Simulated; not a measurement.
# V_Al-H (0) in a 80-atom cell of Al2O3 (R-3c), part 2 of 2

How does the lattice of Al2O3 (R-3c) respond to V_Al-H at charge 0, and which states lie at the filling edge? The model is a cell of 80 host atoms with 1 Al taken out and 1 H put in.

Plane-wave PAW DFT, PBEsol; relaxation and single points of a defect supercell.

So far. Step 2 (Relaxing the atoms, PBEsol): Neighbours of the added atoms: H80: O48 0.99, O25 2.18, O19 2.24 Å.

## (3) Single point

Level of this step: plane-wave PAW DFT, PBEsol; single point of a neutral defect supercell on the structure relaxed with PBEsol.

Defect states can disperse in a cell of this size, so the energy is taken again at a 2×2×2 shifted mesh, on the relaxed structure. This run also reports how far each state near the gap is spread.

The sampling is now a 2×2×2 shifted mesh.

File q0.point/input.yaml:

```yaml
crystal:
  checkpoint: "../q0.relax.run"
  host: checkpoint
basis:
  ecutwfc: 420
  xc_grid: 2
hamiltonian:
  xc: pbesol
kpoints:
  mp_grid: { grid: [2, 2, 2], shift: [0.5, 0.5, 0.5] }
scf:
  occupations: { method: fermi_dirac, width: 0.01 }
  max_iter: 80
output:
  forces: true
  eigenvalues: true
  charged_corrections:
    epsilon: [3.3, 3.3, 3.26]
    static_epsilon: [9.72, 9.72, 11.81]
    defect_position: [0.426048, 0.426048, 0.426048]
  eigenstates: { localisation: true }
  populations: true
  band_densities: [{ bands: [v1, v1] }, { bands: [c1, c1] }]
  write_density: true
  write_potential: true
  volumetric_format: npy
checkpoint:
  read: "../q0.relax.run"
  write: "../q0.point.run"
  compress: false
  write_wavefunctions: false
  write_every: 100000
```

The run is started by

```
> dft run input.yaml --threads 8 --pin off --max-ram 22609MiB --backend cpu --events-out ev --progress --plain --runs-dir out
```

Numbers of over 12 decimals in the logs are rounded to 6 here.

What it wrote:

```text
[...]
crystal.checkpoint: the structure is that of <dir>, a `relax` run, at its step 7: its result, under pbesol at a charge of 0 e; 80 atoms read, 0 with a starting moment; crystal.structure_sha256 for this input is
[...]
Crystal: 80 atoms, lattice volume = 684.980 Å³
Basis set: ecut = 420 eV, 13367 PW (Γ), exchange–correlation on 144×144×144 points (8 copies of the dense FFT grid, shifted against one another)
Bands: 271, of which v1, the nominal top of the filled ones, is band 191 counted from 1 (190 counted from 0)
Symmetry: 1 space group operations
[...]
k-points: 4 of 8 (time reversal used)
[...]
Stability of the state it starts from, as read at its close in the unpolarized treatment: not read negative (Ritz values of 1 − χ₀K, real part plus size of imaginary part, from 1.1 to 1.2, by its mixing steps under no symmetry)
[...]
iter 1 solved again at ethr=4.90e-5 eV; its pass at ethr=3.10e-3 eV (dr2=1.87e-1 eV) is discarded
[...]
SCF iter  12: F=-43312.390866 eV  HF=-43312.390866 eV  |F-HF|=8.49e-8  |Δ(HF+E_count)|=   2.31e-9  Δρ=3.21e-6  dr2=9.17e-8  ethr=2.62e-11  ⟨swp⟩=7.0  Hψ=4786  notcnv=0
SCF 1 converged in 12 iterations: F = -43312.390866 eV  dr2 = 9.17e-8
[...]
SCF converged after 12 iterations
Free energy (F): -43312.390866 eV
[...]
Internal energy: -43312.380787 eV  (E = F + TS)
E sigma→0 (E₀):  -43312.385826 eV
Entropy (-TS):   -0.010079 eV (-0.126 meV/atom)
Fermi energy:    7.419255 eV
[...]
--- Forces (eV/Å), atoms counted from 1 ---
  atom   1  Al     0.03413835     0.00943228     0.00786781
  atom   2  Al    -0.01270928    -0.01235158    -0.00798921
  [... 14 atoms left out ...]
  atom  17  O      0.05755657    -0.03890975    -0.00864527
  [... 1 atom left out ...]
  atom  19  O     -0.00358902     0.04886448    -0.02796299
  [... 4 atoms left out ...]
  atom  24  O     -0.00399592    -0.01228082     0.01054990
  atom  25  O      0.02646201    -0.02135265    -0.01149110
  [... 6 atoms left out ...]
  atom  32  Al     0.05836456    -0.01253447     0.03791217
  [... 13 atoms left out ...]
  atom  46  O      0.02921059     0.00036073     0.02748926
  [... 1 atom left out ...]
  atom  48  O      0.05170089    -0.01434314     0.00275125
  [... 13 atoms left out ...]
  atom  62  Al    -0.03653196    -0.05730091     0.08561664
  [... 17 atoms left out ...]
  atom  80  H     -0.05048197     0.01047387     0.00637617
  max |Σ_I F_I| component: 6.48e-5 eV/Å
--- Band table (eV) ---
[...]
[... further k-points left out ...]
--- Löwdin populations: 80 sites ---
  site symbol       q [e]
     0     Al      1.7396
     1     Al      1.7358
  [... 14 atoms left out ...]
    16      O      6.7161
  [... 1 atom left out ...]
    18      O      6.6985
  [... 4 atoms left out ...]
    23      O      6.7049
    24      O      6.7041
  [... 6 atoms left out ...]
    31     Al      1.7279
  [... 13 atoms left out ...]
    45      O      6.7188
  [... 1 atom left out ...]
    47      O      6.6561
  [... 13 atoms left out ...]
    61     Al      1.7314
  [... 17 atoms left out ...]
    79      H      0.5888
  spilling = 0.008039 (of n_electrons = 382.000000)
--- Band densities, each state counted as filled ---
  window                                       electrons  max residual (eV)  cut levels
  bands: [v1, v1]                               2.000000             2.4e-9           0
  bands: [c1, c1]                               2.000000             7.3e-7           0
```

Run time: 40 s. Hardware: 8 threads of Arm Neoverse V2, shared host; peak memory 3.7 GiB; 5.1 min of CPU time.

The column dr2 measures how far the density is from self-consistency, as an energy; F and HF (Harris–Foulkes) agree once it is small.

Under PBEsol at a 2×2×2 shifted mesh the largest force component on this structure is 0.10 eV/Å, so it isn't at rest in these settings.

States next to the filling edge at the first k-point, on the run's own zero (eigenstates.tsv). The participation number counts the atoms that a state is spread over, of 80; bands count from 0.

```tsv
spin	band	energy (eV)	occupation	participation	largest share on	share
both	185	7.079	2.00	31.5	O25	0.09
both	186	7.109	2.00	34.7	O8	0.06
both	187	7.183	2.00	32.6	O17	0.08
both	188	7.327	2.00	14.9	O46	0.15
both	189	7.367	1.99	14.5	O24	0.17
both	190	7.389	1.91	12.1	O46	0.21
both	191	7.485	0.00	12.8	O25	0.16
both	192	13.683	0.00	79.1	H80	0.02
both	193	15.148	0.00	78.0	H80	0.02
both	194	16.142	0.00	35.3	H80	0.12
both	195	16.260	0.00	53.3	H80	0.07
```

Valence electrons by atom (Löwdin), nearest atoms first, with the excess over far atoms of the same element, which can also hold differences between inequivalent host sites (the log counts sites from 0):

```tsv
atom	distance from the centre (Å)	electrons	excess
H80	1.03	0.589	-
O48	1.88	6.656	-0.115
O25	1.98	6.704	-0.067
O19	1.99	6.698	-0.073
O17	2.10	6.716	-0.055
O46	2.12	6.719	-0.053
O24	2.13	6.705	-0.067
Al1	2.54	1.740	0.005
```

Electrostatic potential energy in the ac plane at fractional y = 0.426, through the centre, with atoms of O and Al and H within 0.45 Å of it. With pseudopotentials it is smooth inside the atoms' cores, unlike the true potential.

Ten even steps from '0' (-23 eV) to '9' (14 eV), each cell a mean:
```
89999999864554689999998745655
58999988874576479999988854775
47999887886456458999877875565
46899876678754458998766787644
78899875457887778999864568877
58999986556885478999875457873
02899974567883006999976667871
00589960048998202789950168995
75688884007999865788971018999
99988899757999999888897327999
99998899999999999998998767899
99999999999999899999998754468
79999999999998579999998744655
58999988999999647999988864675
47999877899999988999887875465
46899875578999999998866688654
78899975457999999999865568877
58999987546887799999975457873
03899987667884037999976667871
10589972148897103789940168996
75788984005999744788971017999
99988898414899998888896217999
99999899876789999999998767899
99999999864457999999998754568
```
Columns run along a (10.3 Å; values clipped at the 3rd and 97th percentile), rows up along c (10.3 Å). Atoms in or near the plane, at fractional coordinates: O at (0.03, 0.22), O at (0.28, 0.12), Al at (0.42, 0.93), O at (0.03, 0.72), O at (0.27, 0.64), Al at (0.93, 0.43), O at (0.53, 0.21), O at (0.78, 0.13), Al at (0.92, 0.92), O at (0.53, 0.72), O at (0.78, 0.62), H at (0.53, 0.46).

Valence density in the ac plane at fractional y = 0.426, through the centre, with atoms of O and Al and H within 0.45 Å of it. It is the smooth field of the valence electrons, not physical close to the nuclei.

Ten even steps from '0' (0.0 e/Å³) to '9' (4.4 e/Å³), each cell a mean:
```
00000000000000000000000000000
00000011100000000000011000000
00000001110000000000011100000
00000000000000000000000100000
00000000000001100000000000011
31000001000013310000000000023
84100023210013872000012100026
76300026741001585100136520002
13210014762000122100026951000
00000001231000000000002552000
00000000000000000000000111000
00000000000000000000000000000
00000000000000000000000000000
00000011000000000000011000000
00000011100000000000011100000
00000000100000000000000100000
00000000000000000000000000011
31000000000011100000000000023
84100012200013641000022100025
76300025631002684100136620002
12210014982000133100026951000
00000001353100001000002552000
00000000011100000000000111000
00000000000000000000000000000
```
Columns run along a (10.3 Å), rows up along c (10.3 Å). Atoms in or near the plane, at fractional coordinates: O at (0.03, 0.22), O at (0.28, 0.12), Al at (0.42, 0.93), O at (0.03, 0.72), O at (0.27, 0.64), Al at (0.93, 0.43), O at (0.53, 0.21), O at (0.78, 0.13), Al at (0.92, 0.92), O at (0.53, 0.72), O at (0.78, 0.62), H at (0.53, 0.46).

From the caveats of place-levels on the PBEsol run of this state at a 2×2×2 shifted mesh, each cut to its opening words:

- charge 0: its displacements don't fall off away from the defect: farther atoms stand 0.013 Å off the host's places

## (4) What came out

| Item | Value |
| --- | --- |
| charge | 0 |
| total moment | none, the run has no spin polarisation |
| energy over the lowest state of this charge, uncorrected | 0.15 eV |
| energy gained in the first finished relaxation of this state as set up | 3.35 eV, from the start as set up |
| largest displacement from the places given at the start | 0.38 Å |
| atoms nearest to the centre | H 1.03, O 1.88, O 1.98, O 1.99, O 2.10, O 2.12, O 2.13 Å |
| states at the filling edge | filled in part |

**Reading.** At charge 0 the cell relaxes by 3.35 eV from its start (a figure that depends in part on that start) in its first finished relaxation; after the last one (PBEsol) atoms stand up to 0.38 Å from the places given at the start. place-levels (PBEsol) holds charge 0 at 2 μB (lowest) and 0 μB (0.15 eV over the lowest), and puts (+1/0) at -0.01 eV and (0/−1) at 0.56 eV above the valence top, with a gap of 6.03 eV. Another run of this charge, with another spin or start, lies 0.15 eV lower under PBEsol at a 2×2×2 shifted mesh, a margin that sampling or further relaxation can turn. The energy fell by 3.354 eV from the randomly displaced start; against the sites as typed, H80 ends farthest off, by 0.38 Å, once the mean shift is taken out. Under PBEsol at a 2×2×2 shifted mesh, some levels at the filling edge are filled in part, under a smearing of 0.01 eV. Keep in mind: PBEsol makes the gap too small and tends to spread out bound carriers; force components of up to 0.10 eV/Å remain in a run at the final settings.

[Logs are printed without paths, hosts, clocks, repeated set-up lines and the standing remarks that a program may print on its own settings, such as how far it seeks lower states.]

[Hosts, paths, dates, database ids (printed as entryN), source tags and the programs' standing remarks are cut or masked in the printed files.]

[A defect's name tells the site on which it was built; relaxed atoms can leave that site.]

[For some hosts the program warned that the k-mesh of the response run may be too coarse for force constants and the static dielectric constant; such warnings are not shown here.]
